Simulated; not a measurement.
# LaVO4 (I4_1/amd): the host for defect calculations

Aim: the runs on the perfect crystal LaVO4 (I4_1/amd) that a defect calculation needs first.

Calculated with an electronic-structure code; plane-wave PAW DFT, LDA; relaxation of the host's cell and atoms; PAW set soft_1, in the first sound run; inputs show where later runs differ.

## Step 1: The starting structure

The structure is tetragonal, space group I4_1/amd (No. 141). Conventional cell: a = 7.462 Å, b = 7.462 Å, c = 6.552 Å, α = 90.00°, β = 90.00°, γ = 90.00°. Nearest to La lie 8 O at 2.47 to 2.55 Å. V has 4 O at 1.72 Å nearest. O has 1 V at 1.72 Å and 2 La at 2.47 to 2.55 Å nearest. Farther neighbours and most contacts between anions are not listed.

## Step 2: Host cell relaxation

Cell and atoms are relaxed together, until forces and stress fall under their thresholds.

File cell/input.yaml:

```yaml
crystal:
  lattice:
    - [-3.730974, 3.730974, 3.2759337]
    - [3.730974, -3.730974, 3.2759337]
    - [3.730974, 3.730974, -3.2759337]
  atoms:
    - { symbol: La, position: [0.0, 0.0, 0.0] }
    - { symbol: La, position: [0.75, 0.25, 0.5] }
    - { symbol: V, position: [0.25, 0.75, 0.5] }
    - { symbol: V, position: [0.5, 0.5, 0.0] }
    - { symbol: O, position: [0.51039817, 0.33273816, 0.17766] }
    - { symbol: O, position: [0.08273816, 0.40507816, 0.32234] }
    - { symbol: O, position: [0.08273816, 0.76039817, 0.67766] }
    - { symbol: O, position: [0.15507816, 0.33273816, 0.82234] }
    - { symbol: O, position: [0.66726184, 0.84492184, 0.17766] }
    - { symbol: O, position: [0.23960183, 0.91726184, 0.32234] }
    - { symbol: O, position: [0.59492184, 0.91726184, 0.67766] }
    - { symbol: O, position: [0.66726184, 0.48960183, 0.82234] }
basis:
  ecutwfc: 420
  xc_grid: 2
hamiltonian:
  xc: lda
  pseudopotentials: { kind: paw, paw: { folder: soft_1 }, xc_functional: pbe }
kpoints:
  mp_grid: { grid: [6, 6, 6] }
scf:
  occupations: { method: fixed }
  max_iter: 100
relax:
  f_tol: 0.005
  max_steps: 60
  cell: {}
output:
  forces: true
  stress: true
checkpoint:
  write: "../cell.run"
  compress: false
  write_wavefunctions: false
  write_every: 100000
```

The run is started by

```
> dft run input.yaml --threads 8 --pin off --max-ram 15073MiB --backend cpu --events-out ev --progress --plain --runs-dir out
```

Numbers of over 12 decimals in the logs are rounded to 6 here.

Output:

```text
[... repeated set-up lines and file paths are left out, and long positions are rounded to six places ...]
Engine: dft, aarch64-unknown-linux-gnu
Pseudopotentials: kind: paw
Pseudopotential: La, paw, valence charge 11, recommended cutoff 420 eV (normal), soft_1/La.paw
Pseudopotential: V, paw, valence charge 13, recommended cutoff 420 eV (normal), soft_1/V.paw
Pseudopotential: O, paw, valence charge 6, recommended cutoff 420 eV (normal), soft_1/O.paw
Functional definition: SPW92
  exchange = slater_x
  correlation = pw_c
Crystal: 12 atoms, lattice volume = 182.406 Å³
Basis set: ecut = 420 eV, 3571 PW (Γ), exchange–correlation on 90×90×90 points (8 copies of the dense FFT grid, shifted against one another)
Bands: 60, of which v1, the nominal top of the filled ones, is band 48 counted from 1 (47 counted from 0)
Symmetry: 16 space group operations
Space group: I41/amd (ITA 141), of the structure as read, at distance tolerance 5.7e-5 Å
k-points: 30 of 216
Non-local potential: La, projectors of the file, l = 0: 3, l = 1: 2, l = 2: 2, l = 3: 3
Non-local potential: V, projectors of the file, l = 0: 3, l = 1: 2, l = 2: 3, l = 3: 1
Non-local potential: O, projectors of the file, l = 0: 2, l = 1: 2, l = 2: 1
PAW form: soft (Blöchl's): semilocal exchange-correlation on the pseudo side does not see the compensation charge
PAW frozen core: La, regenerated for the run's functional, and the local potential with it (the file was generated under x = pbe(κ = 0.804, μ = 0.219515), c = pbe(β = 0.066725))
PAW frozen core: V, regenerated for the run's functional, and the local potential with it (the file was generated under x = pbe(κ = 0.804, μ = 0.219515), c = pbe(β = 0.066725))
PAW frozen core: O, regenerated for the run's functional, and the local potential with it (the file was generated under x = pbe(κ = 0.804, μ = 0.219515), c = pbe(β = 0.066725))
PAW one-centre angular grid: La, 590 points (default); XC on 64 Gauss nodes
PAW one-centre angular grid: V, 590 points (default); XC on 64 Gauss nodes
PAW one-centre angular grid: O, 110 points (default); XC on 64 Gauss nodes
Initial density: superposition of atomic densities (chi_scale 0.1, normalization cell, long waves kept (reshape's long-wave potential 0.01 eV rms))
Initial wavefunctions: pseudopotential atomic-orbital guess
Functional: x = slater, c = lda
SCF iter   1: F=—  HF=-22333.989084 eV  |F-HF|=—  |Δ(HF+E_count)|=         —  Δρ=4.93e-2  dr2=6.14e0  ethr=3.10e-3  ⟨swp⟩=3.1  Hψ=5356  notcnv=0  defer=189
preconditioner: auto → Resta (q_TF=auto, 2.451 Å⁻¹)  ε∞=6.8  [insulator: Δε(μ)=2.529 eV  Ē_g=9.926 eV  n_scr=46 (ndim 8)  ℏωp=24.0 eV  f_vac=0.000  ε∞_Penn≈6.8]
SCF iter   2: F=—  HF=-22332.739201 eV  |F-HF|=—  |Δ(HF+E_count)|=    1.25e0  Δρ=2.70e-2  dr2=2.08e0  ethr=3.10e-3  ⟨swp⟩=3.1  Hψ=3193  notcnv=0  defer=249
SCF iter   3: F=—  HF=-22332.402610 eV  |F-HF|=—  |Δ(HF+E_count)|=   3.37e-1  Δρ=3.42e-2  dr2=2.20e0  ethr=2.17e-3  ⟨swp⟩=3.9  Hψ=3078  notcnv=0  defer=129
automatic band count: iteration 3 solves 56 bands in place of 60: the levels show a gap, and the empty bands left out lie too high to hold charge; the band table lists the bands solved (type scf.n_extra_bands for more)
SCF iter   4: F=—  HF=-22332.138548 eV  |F-HF|=—  |Δ(HF+E_count)|=   2.64e-1  Δρ=1.52e-2  dr2=6.24e-1  ethr=2.17e-3  ⟨swp⟩=2.9  Hψ=2802  notcnv=0  defer=142
SCF iter   5: F=—  HF=-22332.057788 eV  |F-HF|=—  |Δ(HF+E_count)|=   8.08e-2  Δρ=4.61e-3  dr2=6.42e-2  ethr=6.50e-4  ⟨swp⟩=3.0  Hψ=2514  notcnv=0  defer=150
SCF iter   6: F=—  HF=-22332.054078 eV  |F-HF|=—  |Δ(HF+E_count)|=   3.71e-3  Δρ=1.02e-3  dr2=2.46e-3  ethr=6.68e-5  ⟨swp⟩=3.2  Hψ=2432  notcnv=0  defer=179
SCF iter   7: F=—  HF=-22332.054861 eV  |F-HF|=—  |Δ(HF+E_count)|=   7.83e-4  Δρ=3.22e-4  dr2=2.91e-4  ethr=2.56e-6  ⟨swp⟩=2.7  Hψ=2668  notcnv=0  defer=180
SCF iter   8: F=—  HF=-22332.054912 eV  |F-HF|=—  |Δ(HF+E_count)|=   5.13e-5  Δρ=9.06e-5  dr2=1.78e-5  ethr=3.03e-7  ⟨swp⟩=2.0  Hψ=2393  notcnv=0  defer=179
SCF iter   9: F=—  HF=-22332.055042 eV  |F-HF|=—  |Δ(HF+E_count)|=   1.30e-4  Δρ=1.22e-5  dr2=3.55e-7  ethr=1.85e-8  ⟨swp⟩=2.0  Hψ=2164  notcnv=0  defer=138
SCF iter  10: F=—  HF=-22332.055042 eV  |F-HF|=—  |Δ(HF+E_count)|=   1.23e-7  Δρ=8.93e-6  dr2=1.96e-7  ethr=1.04e-10  ⟨swp⟩=4.0  Hψ=6116  notcnv=0
SCF iter  11: F=-22332.055042 eV  HF=-22332.055042 eV  |F-HF|=1.96e-10  |Δ(HF+E_count)|=   1.56e-8  Δρ=7.30e-7  dr2=1.42e-9  ethr=1.04e-10  ⟨swp⟩=3.0  Hψ=5828  notcnv=0
SCF 1 converged in 11 iterations: F = -22332.055042 eV  dr2 = 1.42e-9
  greatest PAW one-centre occupation: 1.000 electrons in one spin orbital (limit 2), on the V atom at site 3 (counted from 0), in its partial waves of l = 0
relax step   1: F+E_penalty+E_count = -22332.05504225 eV  Δ(F+E_penalty+E_count) = +0.000e0 eV  max|allowed force component| = 3.898e-1 eV/Å  Δτ_max = 0.0000 Å  P = -6.589 GPa  Ω = 182.406 Å³  (11 SCF iters, dr2 threshold 1.00e-7 eV, accepted)
[... the SCF cycles and remarks between the steps are left out from here to the last step ...]
relax step   2: F+E_penalty+E_count = -22331.91844942 eV  Δ(F+E_penalty+E_count) = +1.366e-1 eV  max|allowed force component| = 7.012e-1 eV/Å  Δτ_max = 0.0468 Å  P = +6.507 GPa  Ω = 165.390 Å³  energy of the carried Pulay correction = +5.437e-2 eV  (8 SCF iters, dr2 threshold 1.20e-6 eV, rejected (line search))
relax step   3: F+E_penalty+E_count = -22332.23660376 eV  Δ(F+E_penalty+E_count) = -1.816e-1 eV  max|allowed force component| = 8.011e-2 eV/Å  Δτ_max = 0.0077 Å  P = -0.919 GPa  Ω = 175.244 Å³  energy of the carried Pulay correction = +2.225e-2 eV  (12 SCF iters, accepted)
relax step   4: F+E_penalty+E_count = -22332.24284129 eV  Δ(F+E_penalty+E_count) = -6.238e-3 eV  max|allowed force component| = 1.150e-2 eV/Å  Δτ_max = 0.0011 Å  P = +0.037 GPa  Ω = 174.385 Å³  energy of the carried Pulay correction = +2.498e-2 eV  (6 SCF iters, dr2 threshold 1.20e-6 eV, accepted)
relax step   5: F+E_penalty+E_count = -22332.24262273 eV  Δ(F+E_penalty+E_count) = +2.186e-4 eV  max|allowed force component| = 8.726e-4 eV/Å  Δτ_max = 0.0005 Å  P = +0.007 GPa  Ω = 174.472 Å³  energy of the carried Pulay correction = +2.470e-2 eV  (6 SCF iters, dr2 threshold 1.28e-8 eV, accepted)
relax step   6: F+E_penalty+E_count = -22332.22278531 eV  Δ(F+E_penalty+E_count) = +1.984e-2 eV  max|allowed force component| = 4.584e-4 eV/Å  Δτ_max = 0.0000 Å  P = -0.185 GPa  Ω = 174.472 Å³  stress off target by 2.08e-1 GPa  SCF on the basis re-selected at this cell (its energy is not comparable with the rows above)  (7 SCF iters)
relax step   7: F+E_penalty+E_count = -22332.22371814 eV  Δ(F+E_penalty+E_count) = -9.328e-4 eV  max|allowed force component| = 1.069e-3 eV/Å  Δτ_max = 0.0006 Å  P = -0.004 GPa  Ω = 174.225 Å³  energy of the carried Pulay correction = +7.895e-4 eV  (6 SCF iters, dr2 threshold 1.08e-7 eV, accepted)
iter 1 solved again at ethr=1.05e-7 eV; its pass at ethr=3.10e-3 eV (dr2=1.01e-4 eV) is discarded
SCF iter   1: F=—  HF=-22332.222680 eV  |F-HF|=—  |Δ(HF+E_count)|=         —  Δρ=1.29e-5  dr2=5.08e-8  ethr=1.05e-7  ⟨swp⟩=3.4  Hψ=10517  notcnv=0  defer=300
SCF iter   2: F=—  HF=-22332.222815 eV  |F-HF|=—  |Δ(HF+E_count)|=   1.35e-4  Δρ=6.20e-6  dr2=1.97e-8  ethr=5.29e-11  ⟨swp⟩=3.0  Hψ=3347  notcnv=0  defer=292
SCF iter   3: F=—  HF=-22332.222815 eV  |F-HF|=—  |Δ(HF+E_count)|=   5.11e-9  Δρ=3.79e-6  dr2=2.28e-8  ethr=2.05e-11  ⟨swp⟩=2.0  Hψ=2283  notcnv=0  defer=292
SCF iter   4: F=—  HF=-22332.222815 eV  |F-HF|=—  |Δ(HF+E_count)|=   2.19e-9  Δρ=1.22e-6  dr2=2.76e-9  ethr=2.05e-11  ⟨swp⟩=2.0  Hψ=2063  notcnv=0  defer=292
SCF iter   5: F=—  HF=-22332.222815 eV  |F-HF|=—  |Δ(HF+E_count)|=  7.28e-12  Δρ=2.88e-7  dr2=3.10e-10  ethr=2.87e-12  ⟨swp⟩=2.0  Hψ=1907  notcnv=0  defer=292
SCF iter   6: F=-22332.222815 eV  HF=-22332.222815 eV  |F-HF|=1.46e-11  |Δ(HF+E_count)|=  6.55e-11  Δρ=9.59e-8  dr2=2.62e-11  ethr=1.00e-12  ⟨swp⟩=4.0  Hψ=5995  notcnv=0
SCF 8 converged in 6 iterations: F = -22332.222815 eV  dr2 = 2.62e-11
relax step   8: F+E_penalty+E_count = -22332.22281498 eV  Δ(F+E_penalty+E_count) = +9.032e-4 eV  max|allowed force component| = 1.053e-3 eV/Å  Δτ_max = 0.0000 Å  P = -0.009 GPa  Ω = 174.225 Å³  stress off target by 1.03e-2 GPa  SCF on the basis re-selected at this cell (its energy is not comparable with the rows above)  (6 SCF iters)
basis re-selected at this cell: Δ(F+E_penalty+E_count) = +9.032e-4 eV, ΔP = -0.004 GPa vs the last step (what re-selecting the basis moved, of the pressure what is left beyond the Pulay correction that the steps carried, after the strain that the cell walked [...]
SCF converged after 6 iterations
Free energy (F): -22332.222815 eV
Harris-Foulkes:  -22332.222815 eV  (|F-HF|=1.46e-11)
Internal energy: -22332.222815 eV  (E = F + TS)
E sigma→0 (E₀):  -22332.222815 eV
Fermi energy:    5.980841 eV
--- Per-component energies (eV) ---
  E_band       = -735.084922
  E_kinetic    = 2302.573799
  E_local      = -7356.295892  (includes V_loc(G=0)·N_el)
  E_nonlocal   = 783.644947
  E_hartree    = 2884.057146
  E_xc         = -1075.040880
  E_vxc        = -1303.715574  (∫ρ·V_xc dr)
  E_paw        = -13846.541863  (= ΣΔE_a)
  E_vpaw       = -929.415195  (= ΣTr[D̂ρ^β])
  E_aug_tail   = 0.008604  (compensation charges beyond the density's cutoff)
  E_ewald      = -6026.740000
  E_core_change = 2.111324  (= ΣΔE_core)
  E_smearing   = -0.000000  (= −TS)
  E_closure    = 0.000000  (closes the sum)
  Σ components = -22332.222815   (vs F -22332.222815, Δ=0.00e0)
--- Forces (eV/Å), atoms counted from 1 ---
  atom   1  La     0.00000000     0.00000000     0.00000000
  atom   2  La     0.00000000     0.00000000     0.00000000
  atom   3  V      0.00000000    -0.00000000     0.00000000
  atom   4  V      0.00000000    -0.00000000     0.00000000
  atom   5  O     -0.00000000    -0.00105344     0.00038263
  atom   6  O      0.00105344    -0.00000000     0.00038263
  atom   7  O     -0.00105344    -0.00000000     0.00038263
  atom   8  O      0.00000000     0.00105344     0.00038263
  atom   9  O     -0.00105344    -0.00000000    -0.00038263
  atom  10  O      0.00000000     0.00105344    -0.00038263
  atom  11  O     -0.00000000    -0.00105344    -0.00038263
  atom  12  O      0.00105344    -0.00000000    -0.00038263
  max |Σ_I F_I| component: 2.34e-17 eV/Å
--- Stress (GPa, compression-positive) ---
       -0.010279       0.000000       0.000000
        0.000000      -0.010279       0.000000
       -0.000000      -0.000000      -0.005791
  P = ⅓ Tr σ = -0.0088 GPa (-0.088 kbar)
--- Relaxed structure (6 steps of the walk, 5 accepted, 2 SCFs on fresh bases) ---
  F+E_penalty+E_count = -22332.22281498 eV   max|allowed force component| = 1.053e-3 eV/Å   (the final SCF, on the basis selected at the relaxed cell)
  cell:  # Å, volume = 174.2246 Å³
    - [-3.676921, 3.676921, 3.221669]
    - [3.676921, -3.676921, 3.221669]
    - [3.676921, 3.676921, -3.221669]
  atoms:
    - { symbol: La, position: [0, 0, 0] }
    - { symbol: La, position: [0.75, 0.25, 0.5] }
    - { symbol: V, position: [0.25, 0.75, 0.5] }
    - { symbol: V, position: [0.5, 0.5, 0] }
    - { symbol: O, position: [0.509852, 0.331845, 0.178007] }
    - { symbol: O, position: [0.081845, 0.403839, 0.321993] }
    - { symbol: O, position: [0.081845, 0.759852, 0.678007] }
    - { symbol: O, position: [0.153839, 0.331845, 0.821993] }
    - { symbol: O, position: [0.668155, 0.846161, 0.178007] }
    - { symbol: O, position: [0.240148, 0.918155, 0.321993] }
    - { symbol: O, position: [0.596161, 0.918155, 0.678007] }
    - { symbol: O, position: [0.668155, 0.490148, 0.821993] }
```

It took 18 s on 8 threads of Arm Neoverse V2, shared host; peak memory 0.98 GiB; 2.2 min of CPU time.

Relaxation path:

```tsv
step	energy less that of the first step (eV)	largest force component (eV/Å)	pressure (GPa)	volume (Å³)
1	0.0000	0.3898	-6.59	182.41
2	0.1366	0.7012	6.51	165.39
3	-0.1816	0.0801	-0.92	175.24
4	-0.1878	0.0115	0.04	174.38
5	-0.1876	0.0009	0.01	174.47
6	-0.1677	0.0005	-0.19	174.47
7	-0.1687	0.0011	0.00	174.22
8*	-0.1678	0.0011	-0.01	174.22
```

Relaxation steps marked * repeat the geometry before them on a plane-wave basis chosen anew for their cell, so energy and pressure can jump there. The log counts 2 steps on a newly chosen plane-wave basis, not all of them marked here; energy and pressure can jump at such steps. Relaxation step 2 was tried and not accepted.

The run keeps the 16 symmetry operations that it works with, so distortions that break them were not tested.

```tsv
conventional cell, symmetrised	before	after	change
a (Å)	7.462	7.354	-1.4 %
b (Å)	7.462	7.354	-1.4 %
c (Å)	6.552	6.443	-1.7 %
volume (Å³/atom)	15.20	14.52	-4.5 %
```

This step gave:

| Property | Result |
| --- | --- |
| pressure | -0.008783 GPa |

The relaxation ends with a largest force component of 0.0011 eV/Å and a pressure of -0.01 GPa.

## Step 3: Primitive cell on a dense mesh

A dense mesh gives the host's converged energy, against which the supercell's sampling is tested.

This step: plane-wave PAW DFT, LDA; single point of the host's primitive cell on a dense mesh; PAW set soft_1.

File dense/input.yaml:

```yaml
crystal:
  lattice:
    - [-3.6769212509, 3.6769212509, 3.2216687912]
    - [3.6769212509, -3.6769212509, 3.2216687912]
    - [3.6769212509, 3.6769212509, -3.2216687912]
  atoms:
    - { symbol: La, position: [0.0, 0.0, 0.0] }
    - { symbol: La, position: [0.75, 0.25, 0.5] }
    - { symbol: V, position: [0.25, 0.75, 0.5] }
    - { symbol: V, position: [0.5, 0.5, 0.0] }
    - { symbol: O, position: [0.5098516522, 0.3318451041, 0.178006548] }
    - { symbol: O, position: [0.0818451041, 0.4038385561, 0.321993452] }
    - { symbol: O, position: [0.0818451041, 0.7598516522, 0.678006548] }
    - { symbol: O, position: [0.1538385561, 0.3318451041, 0.821993452] }
    - { symbol: O, position: [0.6681548959, 0.8461614439, 0.178006548] }
    - { symbol: O, position: [0.2401483478, 0.9181548959, 0.321993452] }
    - { symbol: O, position: [0.5961614439, 0.9181548959, 0.678006548] }
    - { symbol: O, position: [0.6681548959, 0.4901483478, 0.821993452] }
basis:
  ecutwfc: 420
  xc_grid: 2
hamiltonian:
  xc: lda
  pseudopotentials: { kind: paw, paw: { folder: soft_1 }, xc_functional: pbe }
kpoints:
  mp_grid: { grid: [6, 6, 6] }
scf:
  occupations: { method: fermi_dirac, width: 0.01 }
  max_iter: 80
```

Output:

```text
[...]
Crystal: 12 atoms, lattice volume = 174.225 Å³
Basis set: ecut = 420 eV, 3451 PW (Γ), exchange–correlation on 90×90×90 points (8 copies of the dense FFT grid, shifted against one another)
Bands: 60, of which v1, the nominal top of the filled ones, is band 48 counted from 1 (47 counted from 0)
Symmetry: 16 space group operations
[...]
k-points: 30 of 216
[...]
SCF iter   1: F=—  HF=-22334.347874 eV  |F-HF|=—  |Δ(HF+E_count)|=         —  Δρ=5.03e-2  dr2=6.40e0  ethr=3.10e-3  ⟨swp⟩=6.1  Hψ=6020  notcnv=0
[...]
SCF iter   9: F=-22332.222815 eV  HF=-22332.222815 eV  |F-HF|=8.62e-10  |Δ(HF+E_count)|=   7.35e-8  Δρ=5.67e-6  dr2=5.40e-8  ethr=1.81e-10  ⟨swp⟩=16.9  Hψ=7327  notcnv=0
SCF 1 converged in 9 iterations: F = -22332.222815 eV  dr2 = 5.40e-8
[...]
SCF converged after 9 iterations
Free energy (F): -22332.222815 eV
[...]
Internal energy: -22332.222815 eV  (E = F + TS)
E sigma→0 (E₀):  -22332.222815 eV
Fermi energy:    7.500597 eV
[...]
```

Run time: 2.5 s. Hardware: 8 threads; peak memory 0.92 GiB; 18 s of CPU time.

## Step 4: Self-consistent run

This step: plane-wave PAW DFT, LDA; single point of the defect-free supercell, a test of its k-points; PAW set soft_1.

System of this step: LaVO4 (I4_1/amd). It takes space group I4_1/amd (No. 141, tetragonal). The conventional cell has a = 7.354 Å, b = 7.354 Å, c = 6.443 Å, α = 90.00°, β = 90.00°, γ = 90.00°. Nearest to La lie 8 O at 2.43 to 2.51 Å. Nearest to V lie 4 O at 1.70 Å. Nearest to O lie 1 V at 1.70 Å and 2 La at 2.43 to 2.51 Å. Farther neighbours and most contacts between anions are not listed.

File pristine.sampling/input.yaml:

```yaml
crystal:
  lattice:
    - [7.3538425017, 0.0, 0.0]
    - [0.0, 7.3538425017, 0.0]
    - [0.0, 0.0, 6.4433375823]
  atoms:
    - { symbol: La, position: [0.0, 0.0, 0.0] }
    - { symbol: La, position: [0.5, 0.5, 0.5] }
    - { symbol: La, position: [0.0, 0.5, 0.25] }
    - { symbol: La, position: [0.5, 0.0, 0.75] }
    - { symbol: V, position: [0.0, 0.5, 0.75] }
    - { symbol: V, position: [0.5, 0.0, 0.25] }
    - { symbol: V, position: [0.0, 0.0, 0.5] }
    - { symbol: V, position: [0.5, 0.5, 0.0] }
    - { symbol: O, position: [0.0, 0.178006548, 0.3318451041] }
    - { symbol: O, position: [0.5, 0.678006548, 0.8318451041] }
    - { symbol: O, position: [0.321993452, 0.0, 0.0818451041] }
    - { symbol: O, position: [0.821993452, 0.5, 0.5818451041] }
    - { symbol: O, position: [0.178006548, 0.5, 0.5818451041] }
    - { symbol: O, position: [0.678006548, 0.0, 0.0818451041] }
    - { symbol: O, position: [0.0, 0.821993452, 0.3318451041] }
    - { symbol: O, position: [0.5, 0.321993452, 0.8318451041] }
    - { symbol: O, position: [0.178006548, 0.0, 0.6681548959] }
    - { symbol: O, position: [0.678006548, 0.5, 0.1681548959] }
    - { symbol: O, position: [0.0, 0.321993452, 0.9181548959] }
    - { symbol: O, position: [0.5, 0.821993452, 0.4181548959] }
    - { symbol: O, position: [0.0, 0.678006548, 0.9181548959] }
    - { symbol: O, position: [0.5, 0.178006548, 0.4181548959] }
    - { symbol: O, position: [0.321993452, 0.5, 0.1681548959] }
    - { symbol: O, position: [0.821993452, 0.0, 0.6681548959] }
basis:
  ecutwfc: 420
  xc_grid: 2
hamiltonian:
  xc: lda
  pseudopotentials: { kind: paw, paw: { folder: soft_1 }, xc_functional: pbe }
kpoints:
  mp_grid: { grid: [1, 1, 1], shift: [0.25, 0.25, 0.25] }
scf:
  occupations: { method: fermi_dirac, width: 0.01 }
  max_iter: 80
```

Output:

```text
[...]
Crystal: 24 atoms, lattice volume = 348.449 Å³
Basis set: ecut = 420 eV, 6893 PW (Γ), exchange–correlation on 100×100×90 points (8 copies of the dense FFT grid, shifted against one another)
Bands: 120, of which v1, the nominal top of the filled ones, is band 96 counted from 1 (95 counted from 0)
Symmetry: 8 space group operations
k-points: 1
[...]
SCF iter   1: F=—  HF=-44668.706418 eV  |F-HF|=—  |Δ(HF+E_count)|=         —  Δρ=5.03e-2  dr2=1.28e1  ethr=3.10e-3  ⟨swp⟩=6.0  Hψ=397  notcnv=0
[...]
SCF iter   9: F=-44664.455372 eV  HF=-44664.455372 eV  |F-HF|=1.09e-7  |Δ(HF+E_count)|=   2.40e-7  Δρ=9.13e-6  dr2=3.04e-7  ethr=1.81e-10  ⟨swp⟩=2.0  Hψ=272  notcnv=0
SCF 1 converged in 9 iterations: F = -44664.455372 eV  dr2 = 3.04e-7
[...]
SCF converged after 9 iterations
Free energy (F): -44664.455372 eV
[...]
Internal energy: -44664.455372 eV  (E = F + TS)
E sigma→0 (E₀):  -44664.455372 eV
Fermi energy:    7.608680 eV
[...]
```

Wall time 0.82 s (8 threads); peak memory 0.57 GiB; 4.4 s of CPU time.

Numbers from this step:

```yaml
energy_over_dense_mesh: -4.06e-4 eV/atom
```

(Continued in part 2 of 2.)

[Logs are printed without paths, hosts, clocks, repeated set-up lines and the standing remarks that a program may print on its own settings, such as how far it seeks lower states.]

[Hosts, paths, dates, database ids (printed as entryN), source tags and the programs' standing remarks are cut or masked in the printed files.]

[Runs of the host that timed out are not shown.]

[For some hosts the program warned that the k-mesh of the response run may be too coarse for force constants and the static dielectric constant; such warnings are not always shown.]
